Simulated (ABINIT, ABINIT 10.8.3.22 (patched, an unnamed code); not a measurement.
**A GW run on Be2C (Fm-3m) in ABINIT, with inputs changed**

What do changed inputs do to GW on Be2C (Fm-3m)?

Program: ABINIT 10.8.3.22 (patched build). Level of theory: PBE and many-body steps on it, plane waves. Results are calculated unless marked as measured.

Most raw output is cut from this account.

The database entry behind the starting cell differs from later determinations by our own check (0.1 to 0.3 % short, probably kX units), so it need not match the best structure at ambient conditions.

### 1. Starting point

Symmetry: Fm-3m, No. 225, cubic system. Conventional cell: a = 4.330 Å, b = 4.330 Å, c = 4.330 Å, α = 90.00°, β = 90.00°, γ = 90.00°. Nearest to Be lie 4 C at 1.87 Å. Nearest to C lie 8 Be at 1.87 Å. Farther neighbours are not listed.

The cell and positions come from the Crystallography Open Database and are kept as given unless a step says otherwise.

### 2. Screening, 4×4×4 mesh, 30 bands, screening to 141.5 eV

This step: ABINIT 10.8.3.22 (patched build); RPA screening on PBE, plane waves, norm-conserving pseudopotentials.

The RPA dielectric matrix is built and inverted for each q.

Input file run.abi:

```
acell 3*1.0 Angstrom
rprim 
  -0.000000000000 2.165000000000 2.165000000000
  2.165000000000 0.000000000000 2.165000000000
  2.165000000000 2.165000000000 -0.000000000000
ntypat 2
znucl 4 6
natom 3
typat 1 1 2
xred 
  0.250000000000 0.250000000000 0.250000000000
  0.750000000000 0.750000000000 0.750000000000
  0.000000000000 0.000000000000 0.000000000000
pp_dirpath "pseudos"
pseudos "Be.upf, C.upf"
ecut 38
ngkpt 4 4 4
nshiftk 1
shiftk 0 0 0
kptopt 1
chksymbreak 0
istwfk *1
occopt 1
irdwfk 1
optdriver 3
nband 30
ecuteps 5.2
inclvkb 2
awtr 1
symchi 1
indata_prefix "in"
outdata_prefix "out"
tmpdata_prefix "tmp"
```

Started as:

```console
abinit run.abi > log
```

Wall time 6 s (1 MPI rank of Arm Neoverse V1, shared host); peak memory 0.12 GiB.

This step gave:

```
ε∞ with local fields, on this mesh, along the program's q direction : 8.259
the same without local fields                                       : 9.016
plasma frequency                                                    : 28.55 eV
plane waves in the screening matrix                                 : 65
```

Local fields lower ε∞ by 8 %. On a Γ-centred mesh this coarse the value itself is usually too large, while a short band sum pulls it down.

### 3. Base

The self-energy is evaluated for the states that the input lists, and the levels follow from it, in one-shot runs by the linearised quasiparticle equation.

This step: G0W0 on PBE, plane waves, norm-conserving pseudopotentials.

Edit run.abi of step 2 so:

```diff
@@ -24,8 +24,17 @@
 irdwfk 1
-optdriver 3
+optdriver 4
 nband 30
+gwcalctyp 0
+ecutsigx 38
+symsigma 1
+nkptgw 2
+kptgw 
+  0.0000000000 0.0000000000 0.0000000000
+  0.5000000000 0.5000000000 0.0000000000
+bdgw 
+  4 9
+  5 8
 ecuteps 5.2
-inclvkb 2
-awtr 1
-symchi 1
+irdscr 1
+ppmodel 1
 indata_prefix "in"
```

Started as:

```console
abinit run.abi > log
```

Wall time 3 s (1 MPI rank); peak memory 0.13 GiB.

This step gave:

| Quantity | Value |
| --- | --- |
| G0W0 gap on the points computed | 1.644 eV |
| starting gap on the mesh | 1.174 eV |
| k of the valence top | 0, 0, 0 |
| k of the conduction bottom | 0.5, 0.5, 0 |
| Z at the valence top | 0.806 |
| Z at the conduction bottom | 0.828 |
| least direct G0W0 gap on the computed points | 5.107 eV |

The gap on the mesh goes from 1.17 eV to 1.64 eV, a correction of +0.47 eV.

### 4. No symmetry in the self-energy

Edit run.abi of step 3 so:

```diff
@@ -28,3 +28,3 @@
 ecutsigx 38
-symsigma 1
+symsigma 0
 nkptgw 2
```

Started as:

```console
abinit run.abi > log
```

It took 9.8 s on 1 MPI rank; peak memory 0.13 GiB.

Numbers from this step:

```
G0W0 gap on the points computed              : 1.643 eV
starting gap on the mesh                     : 1.174 eV
k of the valence top                         : 0, 0, 0
k of the conduction bottom                   : 0.5, 0.5, 0
Z at the valence top                         : 0.806
Z at the conduction bottom                   : 0.828
least direct G0W0 gap on the computed points : 5.105 eV
```

Against G0W0 in ABINIT (4×4×4 mesh, 30 bands, screening to 141.5 eV, Godby-Needs plasmon pole), the gap moves by −0.001 eV.

### 5. More bands than the file holds

Edit run.abi of step 4 so:

```diff
@@ -25,6 +25,6 @@
 optdriver 4
-nband 30
+nband 198
 gwcalctyp 0
 ecutsigx 38
-symsigma 0
+symsigma 1
 nkptgw 2
```

Started as:

```console
abinit run.abi > log
```

Elapsed: 1.1 s, on 1 MPI rank; peak memory 0.05 GiB.

The run stopped with an error after 1.1 s.

The program's words: Number of bands stored WFK file is less than required. WFK mband: 72, self-energy nband: 198

The fault put into this input: more bands than the file holds.

### 6. The runs together

Times are wall times on 1 MPI rank of Arm Neoverse V1, shared host, good to a factor of about two. A run's time includes the screening step that it read.

```
                           run   mesh  bands  screening cutoff (eV)  DFT gap (eV)  gap on the mesh (eV)  direct (eV)  ε∞ used  time
                          base  4×4×4     30                  141.5         1.174                 1.644        5.107     8.26   9 s
no symmetry in the self-energy  4×4×4     30                  141.5         1.174                 1.643        5.105     8.26  16 s
```

### 7. Outcome

- base: 1.644 eV
- no symmetry in the self-energy: 1.643 eV
- known limits: not at the basis limit; coarse k mesh

**Reading.** No symmetry in the self-energy: no change against base (keys changed: symsigma). Bands and cutoff are finite, so the gap is not at the basis limit. The miss can reach some tenths of an eV and take either sign; the mesh is an error of its own. In the G0W0 runs levels were corrected at 2 k points alone, so a gap called «on the mesh» is the least over those, and an edge elsewhere would be missed. The 4×4×4 mesh is coarse for this cell, which bears on the long-range parts of exchange and screening.

[Paths, hosts, dates, memory and timing lines, banners, echoed tables and standing remarks are left out of the program output.]

[Logs are printed without paths, hosts, clocks, repeated set-up lines and the standing remarks that a program may print on its own settings, such as how far it seeks lower states.]

[Runs of the session that timed out or met a known fault of the program may be left out.]

[Hosts, paths, dates, database ids (printed as entryN), source tags and the programs' standing remarks are cut or masked in the printed files.]

[G0W0 gaps are taken among the corrected bands and points alone; a level outside them can change the order at an edge.]

[Where the unnamed code stands beside ABINIT at settings called matched, ABINIT's density can come from a denser mesh and the files from another edition; pairs whose starting gaps differed by over 0.03 eV were left out, so agreement reads better than it is.]
